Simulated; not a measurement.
# The substitutional impurity Al_Li in LiF (Fm-3m) at charge +1

Aim: the structure, spin and electronic states of Al_Li in LiF (Fm-3m) with charge +1. The model is a cell of 54 host atoms with 1 Li taken out and 1 Al put in.

Method: plane-wave PAW DFT, PBEsol; relaxation and single points of a defect supercell at fixed charge in a uniform background.

## (1) The structure

The cell holds 54 atoms: 26 Li, 27 F and 1 Al. Cell: a = 8.499 Å, b = 8.499 Å, c = 8.499 Å, α = 60.0°, β = 60.0°, γ = 60.0°. It derives from LiF (space group Fm-3m). Nearest the centre at fractional (0.667, 0.667, 0.333): Al51 at 0.00 Å, F28 at 2.00 Å, F34 at 2.00 Å, F32 at 2.00 Å, F44 at 2.00 Å, F46 at 2.00 Å, F50 at 2.00 Å, Li13 at 2.83 Å. The cell carries charge +1.

Screening for the image-charge correction: ε∞ = 2.09, ε0 = 9.46, from a response run on this crystal (DFPT, PBEsol) at that run's own cell.

The cell's shortest repeat is 8.5 Å.

The run is spin-polarised, with the moment locked to 1 μB.

## (2) Geometry, PBEsol

Each atom starts 0.05 Å or so off its site in a random direction: a symmetric start keeps its symmetry, and would miss off-centre moves and Jahn–Teller distortions. Forces are taken at one point at (¼, ¼, ¼). The cell holds 1 electron fewer than the neutral one, with a uniform background that keeps it neutral on the whole. The electron count is odd, so at least one spin is unpaired; this run locks the moment at 1 μB.

qp1_M1.relax/input.yaml

```yaml
crystal:
  lattice:
    - [0.0, 6.00988155, 6.00988155]
    - [6.00988155, 0.0, 6.00988155]
    - [6.00988155, 6.00988155, 0.0]
  atoms:
    - { symbol: Li, position: [0.0, 0.0, 0.0] }
    - { symbol: F, position: [0.16666667, 0.16666667, 0.16666667] }
    - { symbol: Li, position: [0.0, 0.0, 0.33333333] }
    - { symbol: F, position: [0.16666667, 0.16666667, 0.5] }
    - { symbol: Li, position: [0.0, 0.0, 0.66666667] }
    - { symbol: F, position: [0.16666667, 0.16666667, 0.83333333] }
    - { symbol: Li, position: [0.0, 0.33333333, 0.0] }
    - { symbol: F, position: [0.16666667, 0.5, 0.16666667] }
    - { symbol: Li, position: [0.0, 0.33333333, 0.33333333] }
    - { symbol: F, position: [0.16666667, 0.5, 0.5] }
    - { symbol: Li, position: [0.0, 0.33333333, 0.66666667] }
    - { symbol: F, position: [0.16666667, 0.5, 0.83333333] }
    - { symbol: Li, position: [0.0, 0.66666667, 0.0] }
    - { symbol: F, position: [0.16666667, 0.83333333, 0.16666667] }
    - { symbol: Li, position: [0.0, 0.66666667, 0.33333333] }
    - { symbol: F, position: [0.16666667, 0.83333333, 0.5] }
    - { symbol: Li, position: [0.0, 0.66666667, 0.66666667] }
    - { symbol: F, position: [0.16666667, 0.83333333, 0.83333333] }
    - { symbol: Li, position: [0.33333333, 0.0, 0.0] }
    - { symbol: F, position: [0.5, 0.16666667, 0.16666667] }
    - { symbol: Li, position: [0.33333333, 0.0, 0.33333333] }
    - { symbol: F, position: [0.5, 0.16666667, 0.5] }
    - { symbol: Li, position: [0.33333333, 0.0, 0.66666667] }
    - { symbol: F, position: [0.5, 0.16666667, 0.83333333] }
    - { symbol: Li, position: [0.33333333, 0.33333333, 0.0] }
    - { symbol: F, position: [0.5, 0.5, 0.16666667] }
    - { symbol: Li, position: [0.33333333, 0.33333333, 0.33333333] }
    - { symbol: F, position: [0.5, 0.5, 0.5] }
    - { symbol: Li, position: [0.33333333, 0.33333333, 0.66666667] }
    - { symbol: F, position: [0.5, 0.5, 0.83333333] }
    - { symbol: Li, position: [0.33333333, 0.66666667, 0.0] }
    - { symbol: F, position: [0.5, 0.83333333, 0.16666667] }
    - { symbol: Li, position: [0.33333333, 0.66666667, 0.33333333] }
    - { symbol: F, position: [0.5, 0.83333333, 0.5] }
    - { symbol: Li, position: [0.33333333, 0.66666667, 0.66666667] }
    - { symbol: F, position: [0.5, 0.83333333, 0.83333333] }
    - { symbol: Li, position: [0.66666667, 0.0, 0.0] }
    - { symbol: F, position: [0.83333333, 0.16666667, 0.16666667] }
    - { symbol: Li, position: [0.66666667, 0.0, 0.33333333] }
    - { symbol: F, position: [0.83333333, 0.16666667, 0.5] }
    - { symbol: Li, position: [0.66666667, 0.0, 0.66666667] }
    - { symbol: F, position: [0.83333333, 0.16666667, 0.83333333] }
    - { symbol: Li, position: [0.66666667, 0.33333333, 0.0] }
    - { symbol: F, position: [0.83333333, 0.5, 0.16666667] }
    - { symbol: Li, position: [0.66666667, 0.33333333, 0.33333333] }
    - { symbol: F, position: [0.83333333, 0.5, 0.5] }
    - { symbol: Li, position: [0.66666667, 0.33333333, 0.66666667] }
    - { symbol: F, position: [0.83333333, 0.5, 0.83333333] }
    - { symbol: Li, position: [0.66666667, 0.66666667, 0.0] }
    - { symbol: F, position: [0.83333333, 0.83333333, 0.16666667] }
    - { symbol: Al, position: [0.66666667, 0.66666667, 0.33333333] }
    - { symbol: F, position: [0.83333333, 0.83333333, 0.5] }
    - { symbol: Li, position: [0.66666667, 0.66666667, 0.66666667] }
    - { symbol: F, position: [0.83333333, 0.83333333, 0.83333333] }
  host:
    repeats: [3, 3, 3]
    atoms:
      - { symbol: Li, position: [0.0, 0.0, 0.0] }
      - { symbol: F, position: [0.5, 0.5, 0.5] }
total_charge: 1
basis:
  ecutwfc: 420
  xc_grid: 2
hamiltonian:
  xc: pbesol
  pseudopotentials: { kind: paw, paw: { folder: soft_1 }, xc_functional: pbe }
kpoints:
  mp_grid: { grid: [1, 1, 1], shift: [0.25, 0.25, 0.25] }
magnetization:
  spin_polarized: true
  initial_magnetization: 1
  spin_locking: { lock_magnetization: hard }
scf:
  occupations: { method: fixed }
  max_iter: 60
output:
  forces: true
  charged_corrections:
    epsilon: 2.09
    static_epsilon: 9.46
    defect_position: [0.666667, 0.666667, 0.333333]
relax:
  f_tol: 0.02
  max_steps: 80
  random_displacement: { amplitude: 0.05, seed: 8209 }
checkpoint:
  write: "../qp1_M1.relax.run"
  compress: false
  write_wavefunctions: true
  write_every: 100000
```

On the command line:

```
> dft run input.yaml --threads 4 --pin off --max-ram 7536MiB --backend cpu --events-out ev --progress --plain --runs-dir out
```

Numbers of over 12 decimals in the logs are rounded to 6 here.

Log:

```text
[... repeated set-up lines and file paths are left out, and long positions are rounded to six places ...]
Engine: dft, aarch64-unknown-linux-gnu
Pseudopotentials: kind: paw
Pseudopotential: Li, paw, valence charge 3, recommended cutoff 420 eV (normal), soft_1/Li.paw
Pseudopotential: F, paw, valence charge 7, recommended cutoff 420 eV (normal), soft_1/F.paw
Pseudopotential: Al, paw, valence charge 3, recommended cutoff 420 eV (normal), soft_1/Al.paw
Functional definition: PBEsol
  exchange = pbesol_x
  correlation = pbesol_c
Crystal: 54 atoms, lattice volume = 434.138 Å³
Basis set: ecut = 420 eV, 8441 PW (Γ), exchange–correlation on 120×120×120 points (8 copies of the dense FFT grid, shifted against one another)
Bands: 189, of which v1, the nominal top of the filled ones, is band 135 counted from 1 (134 counted from 0)
Symmetry: 1 space group operations
k-points: 1
Non-local potential: Li, projectors of the file, l = 0: 3, l = 1: 2, l = 2: 1
Non-local potential: F, projectors of the file, l = 0: 2, l = 1: 2, l = 2: 1
Non-local potential: Al, projectors of the file, l = 0: 2, l = 1: 2, l = 2: 1
PAW form: soft (Blöchl's): semilocal exchange-correlation on the pseudo side does not see the compensation charge
PAW frozen core: F, regenerated for the run's functional, and the local potential with it (the file was generated under x = pbe(κ = 0.804, μ = 0.219515), c = pbe(β = 0.066725))
PAW frozen core: Al, regenerated for the run's functional, and the local potential with it (the file was generated under x = pbe(κ = 0.804, μ = 0.219515), c = pbe(β = 0.066725))
PAW one-centre angular grid: Li, 110 points (default); XC on 64 Gauss nodes
PAW one-centre angular grid: F, 110 points (default); XC on 64 Gauss nodes
PAW one-centre angular grid: Al, 110 points (default); XC on 64 Gauss nodes
Initial density: superposition of atomic densities (chi_scale 0.1, normalization cell, long waves kept (reshape's long-wave potential 0.04 eV rms))
Starting moments: Σ|m| = 1 μB on 54 of 54 sites
Initial wavefunctions: pseudopotential atomic-orbital guess
Functional: x = pbesol(κ = 0.804, μ = 0.123457), c = pbesol(β = 0.046)
SCF iter   1: F=—  HF=-27498.038512 eV  |F-HF|=—  |Δ(HF+E_count)|=         —  Δρ=3.29e-2 (↑2.83e-2 ↓3.29e-2)  dr2=1.17e1  dr2_m=5.88e-2  M=1.000 μB ∫|m|=1.003 μB  β_m=0.30  ethr=3.10e-3  ⟨swp⟩=5.0  Hψ=1256  notcnv=0  defer=92
preconditioner: auto → Resta (q_TF=auto, 2.519 Å⁻¹)  ε∞=3.2  [insulator: Δε(μ)=1.454 eV  Ē_g=15.210 eV  n_scr=112 (ndim 8)  ℏωp=22.8 eV  f_vac=0.000  ε∞_Penn≈3.2]
spin=Collinear: Resta preconditioning applied to the charge; magnetization (m = ρ↑ − ρ↓) channel mixes plain (no charge-response kernel on spin).
SCF iter   2: F=—  HF=-27498.427601 eV  |F-HF|=—  |Δ(HF+E_count)|=   3.89e-1  Δρ=2.37e-2 (↑2.04e-2 ↓2.37e-2)  dr2=5.80e0  dr2_m=5.05e-2  M=1.000 μB ∫|m|=1.008 μB  β_m=0.65  ethr=3.10e-3  ⟨swp⟩=2.0  Hψ=400  notcnv=0  defer=103
SCF iter   3: F=—  HF=-27499.603846 eV  |F-HF|=—  |Δ(HF+E_count)|=    1.18e0  Δρ=6.85e-3 (↑6.62e-3 ↓6.85e-3)  dr2=5.24e-1  dr2_m=1.03e-3  M=1.000 μB ∫|m|=1.027 μB  β_m=0.60  ethr=2.15e-3  ⟨swp⟩=3.0  Hψ=466  notcnv=0  defer=102
SCF iter   4: F=—  HF=-27499.514131 eV  |F-HF|=—  |Δ(HF+E_count)|=   8.97e-2  Δρ=1.44e-3 (↑1.44e-3 ↓1.28e-3)  dr2=2.36e-2  dr2_m=3.30e-4  M=1.000 μB ∫|m|=1.031 μB  β_m=0.75  ethr=1.95e-4  ⟨swp⟩=2.5  Hψ=613  notcnv=0  defer=105
SCF iter   5: F=—  HF=-27499.528802 eV  |F-HF|=—  |Δ(HF+E_count)|=   1.47e-2  Δρ=4.64e-4 (↑4.64e-4 ↓4.53e-4)  dr2=3.06e-3  dr2_m=1.16e-5  M=1.000 μB ∫|m|=1.029 μB  β_m=0.83  ethr=8.79e-6  ⟨swp⟩=3.0  Hψ=454  notcnv=0  defer=105
SCF iter   6: F=—  HF=-27499.530496 eV  |F-HF|=—  |Δ(HF+E_count)|=   1.69e-3  Δρ=2.81e-4 (↑2.81e-4 ↓2.40e-4)  dr2=6.90e-4  dr2_m=6.59e-6  M=1.000 μB ∫|m|=1.028 μB  β_m=0.72  ethr=1.14e-6  ⟨swp⟩=2.0  Hψ=591  notcnv=0  defer=105
SCF iter   7: F=—  HF=-27499.530341 eV  |F-HF|=—  |Δ(HF+E_count)|=   1.55e-4  Δρ=6.30e-5 (↑6.30e-5 ↓5.78e-5)  dr2=3.83e-5  dr2_m=2.18e-6  M=1.000 μB ∫|m|=1.028 μB  β_m=0.86  ethr=2.57e-7  ⟨swp⟩=2.0  Hψ=498  notcnv=0  defer=105
SCF iter   8: F=-27499.530353 eV  HF=-27499.530356 eV  |F-HF|=3.69e-6  |Δ(HF+E_count)|=   1.54e-5  Δρ=2.29e-5 (↑2.29e-5 ↓2.16e-5)  dr2=5.27e-6  dr2_m=1.81e-8  M=1.000 μB ∫|m|=1.028 μB  ethr=3.72e-9  ⟨swp⟩=3.5  Hψ=909  notcnv=0
SCF 1 converged in 8 iterations: F = -27499.530353 eV  dr2 = 5.27e-6
  greatest PAW one-centre occupation: 1.000 electrons in one spin orbital (limit 2), on the Li atom at site 16 (counted from 0), in its partial waves of l = 0
relax step   1: F+E_penalty+E_count = -27499.53035271 eV  Δ(F+E_penalty+E_count) = +0.000e0 eV  max|allowed force component| = 8.428e-1 eV/Å  Δτ_max = 0.0000 Å  (8 SCF iters, dr2 threshold 1.00e-5 eV, accepted)
[... the SCF cycles and remarks between the steps are left out from here to the last step ...]
relax step   2: F+E_penalty+E_count = -27500.01274746 eV  Δ(F+E_penalty+E_count) = -4.824e-1 eV  max|allowed force component| = 4.974e-1 eV/Å  Δτ_max = 0.0577 Å  (5 SCF iters, dr2 threshold 4.44e-5 eV, accepted)
relax step   3: F+E_penalty+E_count = -27500.25179055 eV  Δ(F+E_penalty+E_count) = -2.390e-1 eV  max|allowed force component| = 8.727e-1 eV/Å  Δτ_max = 0.2000 Å  (8 SCF iters, dr2 threshold 1.55e-5 eV, accepted)
relax step   4: F+E_penalty+E_count = -27500.26815082 eV  Δ(F+E_penalty+E_count) = -1.636e-2 eV  max|allowed force component| = 5.541e-1 eV/Å  Δτ_max = 0.2000 Å  (6 SCF iters, dr2 threshold 1.00e-4 eV, accepted)
relax step   5: F+E_penalty+E_count = -27500.17777004 eV  Δ(F+E_penalty+E_count) = +9.038e-2 eV  max|allowed force component| = 4.857e-1 eV/Å  Δτ_max = 0.2000 Å  (6 SCF iters, dr2 threshold 1.00e-4 eV, rejected (line search))
relax step   6: F+E_penalty+E_count = -27500.37794960 eV  Δ(F+E_penalty+E_count) = -1.098e-1 eV  max|allowed force component| = 2.349e-1 eV/Å  Δτ_max = 0.1000 Å  (9 SCF iters, accepted)
relax step   7: F+E_penalty+E_count = -27500.39410921 eV  Δ(F+E_penalty+E_count) = -1.616e-2 eV  max|allowed force component| = 3.471e-1 eV/Å  Δτ_max = 0.1000 Å  (7 SCF iters, dr2 threshold 9.92e-6 eV, accepted)
relax step   8: F+E_penalty+E_count = -27500.39800448 eV  Δ(F+E_penalty+E_count) = -3.895e-3 eV  max|allowed force component| = 1.113e-1 eV/Å  Δτ_max = 0.0627 Å  (6 SCF iters, dr2 threshold 2.17e-5 eV, accepted)
relax step   9: F+E_penalty+E_count = -27500.40317564 eV  Δ(F+E_penalty+E_count) = -5.171e-3 eV  max|allowed force component| = 2.966e-2 eV/Å  Δτ_max = 0.0453 Å  (7 SCF iters, dr2 threshold 1.27e-6 eV, accepted)
SCF iter   1: F=—  HF=-27500.403570 eV  |F-HF|=—  |Δ(HF+E_count)|=         —  Δρ=4.80e-4 (↑4.41e-4 ↓4.80e-4)  dr2=1.14e-3  dr2_m=9.61e-5  M=1.000 μB ∫|m|=1.023 μB  β_m=0.30  ethr=4.28e-6  ⟨swp⟩=5.0  Hψ=710  notcnv=0  defer=105
SCF iter   2: F=—  HF=-27500.403785 eV  |F-HF|=—  |Δ(HF+E_count)|=   2.15e-4  Δρ=3.41e-4 (↑3.08e-4 ↓3.41e-4)  dr2=6.02e-4  dr2_m=4.88e-5  M=1.000 μB ∫|m|=1.023 μB  β_m=0.65  ethr=4.22e-7  ⟨swp⟩=1.0  Hψ=394  notcnv=0  defer=105
SCF iter   3: F=—  HF=-27500.404040 eV  |F-HF|=—  |Δ(HF+E_count)|=   2.55e-4  Δρ=4.99e-5 (↑4.50e-5 ↓4.99e-5)  dr2=3.11e-5  dr2_m=2.64e-7  M=1.000 μB ∫|m|=1.023 μB  β_m=0.60  ethr=2.24e-7  ⟨swp⟩=2.0  Hψ=531  notcnv=0  defer=94
SCF iter   4: F=—  HF=-27500.404608 eV  |F-HF|=—  |Δ(HF+E_count)|=   5.69e-4  Δρ=1.94e-5 (↑1.83e-5 ↓1.94e-5)  dr2=2.97e-6  dr2_m=1.66e-7  M=1.000 μB ∫|m|=1.023 μB  β_m=0.80  ethr=1.16e-8  ⟨swp⟩=2.0  Hψ=451  notcnv=0  defer=92
SCF iter   5: F=—  HF=-27500.404609 eV  |F-HF|=—  |Δ(HF+E_count)|=   8.94e-7  Δρ=4.00e-6 (↑3.86e-6 ↓4.00e-6)  dr2=1.82e-7  dr2_m=5.38e-9  M=1.000 μB ∫|m|=1.023 μB  β_m=0.88  ethr=1.10e-9  ⟨swp⟩=2.0  Hψ=529  notcnv=0  defer=92
iter 6 did not close the SCF: its close was put off for a magnetic moment that had not settled (scf_convergence_deferred on its scf_iter line)
SCF iter   6: F=-27500.404609 eV  HF=-27500.404609 eV  |F-HF|=7.07e-8  |Δ(HF+E_count)|=   5.75e-8  Δρ=2.98e-6 (↑2.92e-6 ↓2.98e-6)  dr2=8.64e-8  dr2_m=4.04e-10  M=1.000 μB ∫|m|=1.023 μB  β_m=0.74  ethr=3.72e-11  ⟨swp⟩=3.5  Hψ=885  notcnv=0
SCF iter   7: F=-27500.404609 eV  HF=-27500.404609 eV  |F-HF|=2.98e-10  |Δ(HF+E_count)|=   2.11e-8  Δρ=5.35e-7 (↑5.17e-7 ↓5.35e-7)  dr2=3.31e-9  dr2_m=1.42e-10  M=1.000 μB ∫|m|=1.023 μB  ethr=3.21e-11  ⟨swp⟩=1.0  Hψ=887  notcnv=0
SCF 10 converged in 7 iterations: F = -27500.404609 eV  dr2 = 3.31e-9
relax step  10: F+E_penalty+E_count = -27500.40460942 eV  Δ(F+E_penalty+E_count) = -1.434e-3 eV  max|allowed force component| = 9.274e-3 eV/Å  Δτ_max = 0.0093 Å  (7 SCF iters, accepted)
NSCF: frozen V_eff on 1 k-points
the band table was solved once a step of the walk had ended and its energy, with any forces and stress, was formed, with the checks that follow a solve (1818 applications of the Hamiltonian). They found nothing against the state; [...]
SCF converged after 7 iterations
Stability checked in part: among states of this total moment the steps that led to this state did not find it unstable. No probe was made; neither looks for a lower state of another moment (fixed_total_moment; see scf.lower_state_search)
Magnetization: 1.0000 μB (135.0000 up, 134.0000 down)
Absolute magnetization: 1.0243 μB (∫|ρ↑−ρ↓|, with the PAW one-centre terms)
Spin contamination: 0.0013 ħ² per cell (⟨S²⟩ above its minimum at these occupations)
Per-site moments (μB) at R_I (Å): [(0.000537879, 0.785753), (-7.602946300726857e-5, 0.799803), (0.000357366, 0.817674), [... 51 left out ...]
Free energy (F): -27500.404609 eV
Harris-Foulkes:  -27500.404609 eV  (|F-HF|=2.98e-10)
Internal energy: -27500.404609 eV  (E = F + TS)
E sigma→0 (E₀):  -27500.404609 eV
Fermi energy:    7.866664 (↑ 7.866664, ↓ 1.289850) eV
--- Per-component energies (eV) ---
  E_band       = -3014.793039
  E_kinetic    = 5828.004460
  E_local      = -17450.738288  (includes V_loc(G=0)·N_el)
  E_nonlocal   = 1867.981876
  E_hartree    = 6071.798194
  E_xc         = -2340.186971
  E_vxc        = -3004.245330  (∫ρ·V_xc dr)
  E_paw        = -6397.904600  (= ΣΔE_a)
  E_vpaw       = -2399.417628  (= ΣTr[D̂ρ^β])
  E_aug_tail   = 0.026187  (compensation charges beyond the density's cutoff)
  E_ewald      = -15080.550558
  E_core_change = 1.165091  (= ΣΔE_core)
  E_smearing   = -0.000000  (= −TS)
  E_closure    = 0.000000  (closes the sum)
  E_deformation_potential = 15.979239  (in the stress; not in F)
  Σ components = -27500.404609   (vs F -27500.404609, Δ=0.00e0)
--- Forces (eV/Å), atoms counted from 1 ---
  atom   1  Li     0.00009099    -0.00300854    -0.00213125
  atom   2  F     -0.00209126    -0.00092740    -0.00010129
  [... 25 atoms left out ...]
  atom  28  F      0.00060619    -0.00763795    -0.00879731
  [... 3 atoms left out ...]
  atom  32  F      0.00181113    -0.00463705    -0.00339690
  [... 1 atom left out ...]
  atom  34  F      0.00356291    -0.00171922     0.00137331
  atom  35  Li     0.00064741    -0.00299148    -0.00230179
  [... 8 atoms left out ...]
  atom  44  F     -0.00191242    -0.00268522     0.00481289
  [... 1 atom left out ...]
  atom  46  F      0.00273915    -0.00069274     0.00848235
  atom  47  Li    -0.00256275     0.00208620    -0.00013323
  [... 2 atoms left out ...]
  atom  50  F      0.00171754    -0.00065808     0.00154534
  atom  51  Al    -0.00391848     0.00125529    -0.00927440
  [... 1 atom left out ...]
  atom  53  Li    -0.00282575     0.00043777     0.00024735
  [... 1 atom left out ...]
  max |Σ_I F_I| component: 4.53e-6 eV/Å
--- Charged-cell corrections in eV (Makov–Payne, q = +1.000 e, ε = 9.460) ---
  F (periodic)     = -27500.404609  (uncorrected; the corrections below are reported, never added to it)
  E_corr1          = +0.290309  (monopole, q²α_M/2εL)
  F Makov-Payne    = -27500.114300  (F + E_corr1; no measured alignment; for a localised charge, not one spread in a band: unchecked)
  no potential alignment in this run, which stands beside a crystal: run the host's input off dft write-host-input, and read the two finished runs by dft place-levels (neither reads a slab, a wire or a sheet, whose cell leaves a vacuum)
--- Band table (eV) ---
  k-point 0 ↑: bands = ["-38.9727", "-38.9074", "-38.9008", "-38.8849", [... 181 left out ...] "18.4973", "18.5829", "18.6640", "18.8619"]
  k-point 0 ↓: bands = ["-38.9713", "-38.9041", "-38.8970", "-38.8816", [... 181 left out ...] "18.5683", "18.6247", "18.7837", "18.9446"]
--- Relaxed structure (10 steps of the walk, 9 accepted, 0 SCFs on fresh bases) ---
  F+E_penalty+E_count = -27500.40460942 eV   max|allowed force component| = 9.274e-3 eV/Å
  atoms:
    - { symbol: Li, position: [0.004746, 0.004935, -0.005014] }
    - { symbol: F, position: [0.166110, 0.166323, 0.167202] }
    [... 25 atoms left out ...]
    - { symbol: F, position: [0.470316, 0.469589, 0.530465] }
    [... 3 atoms left out ...]
    - { symbol: F, position: [0.515867, 0.839850, 0.160142] }
    [... 1 atom left out ...]
    - { symbol: F, position: [0.516042, 0.838579, 0.484100] }
    - { symbol: Li, position: [0.327366, 0.654023, 0.672486] }
    [... 8 atoms left out ...]
    - { symbol: F, position: [0.839310, 0.515636, 0.160860] }
    [... 1 atom left out ...]
    - { symbol: F, position: [0.838094, 0.515802, 0.484152] }
    - { symbol: Li, position: [0.654033, 0.327289, 0.672581] }
    [... 2 atoms left out ...]
    - { symbol: F, position: [0.826402, 0.826257, 0.173461] }
    - { symbol: Al, position: [0.672846, 0.673260, 0.326435] }
    [... 1 atom left out ...]
    - { symbol: Li, position: [0.667668, 0.667953, 0.675691] }
    [... 1 atom left out ...]
```

Wall time 70 s (4 threads of Arm Neoverse V1, shared host); peak memory 1.2 GiB.

The steps of the relaxation:

| step | energy less that of the first step (eV) | largest force component (eV/Å) |
| --- | --- | --- |
| 1 | 0.0000 | 0.8428 |
| 2 | -0.4824 | 0.4974 |
| 3 | -0.7214 | 0.8727 |
| 4 | -0.7378 | 0.5541 |
| 5 | -0.6474 | 0.4857 |
| 6 | -0.8476 | 0.2349 |
| 7 | -0.8638 | 0.3471 |
| 8 | -0.8677 | 0.1113 |
| 9 | -0.8728 | 0.0297 |
| 10 | -0.8743 | 0.0093 |

Relaxation step 5 was tried and not accepted.

The atoms that moved most (Å, from the sites as typed, ahead of the random displacement, the mean shift of all atoms taken out):

| atom | dx | dy | dz | length |
| --- | --- | --- | --- | --- |
| F28 | 0.001 | 0.007 | -0.360 | 0.360 |
| Li29 | -0.001 | 0.000 | -0.154 | 0.154 |
| F32 | 0.001 | 0.058 | 0.136 | 0.148 |
| Li37 | 0.000 | -0.105 | 0.102 | 0.146 |
| Li13 | -0.104 | 0.001 | 0.103 | 0.146 |
| Li39 | 0.104 | 0.001 | 0.102 | 0.146 |
| Li15 | 0.000 | 0.103 | 0.103 | 0.146 |
| F44 | 0.060 | 0.003 | 0.131 | 0.144 |

The largest force component ends at 0.0093 eV/Å, within the tolerance of 0.02 eV/Å. The energy fell by 0.87 eV, counted from the randomly displaced start.

Neighbours of Al51 at the end:

```
atom  distance (Å)
 F50         1.842
 F46         1.942
 F34         1.942
 F44         1.943
 F32         1.944
 F28         2.441
Li21         2.921
Li49         2.922
 Li9         2.923
Li37         2.923
Li13         2.924
Li53         2.925
Li39         2.925
Li15         2.926
Li33         2.938
Li45         2.940
```

[end of part 1 of 2]

[Logs are printed without paths, hosts, clocks, repeated set-up lines and the standing remarks that a program may print on its own settings, such as how far it seeks lower states.]

[Hosts, paths, dates, database ids (printed as entryN), source tags and the programs' standing remarks are cut or masked in the printed files.]

[A defect's name tells the site on which it was built; relaxed atoms can leave that site.]

[For some hosts the program warned that the k-mesh of the response run may be too coarse for force constants and the static dielectric constant; such warnings are not shown here.]
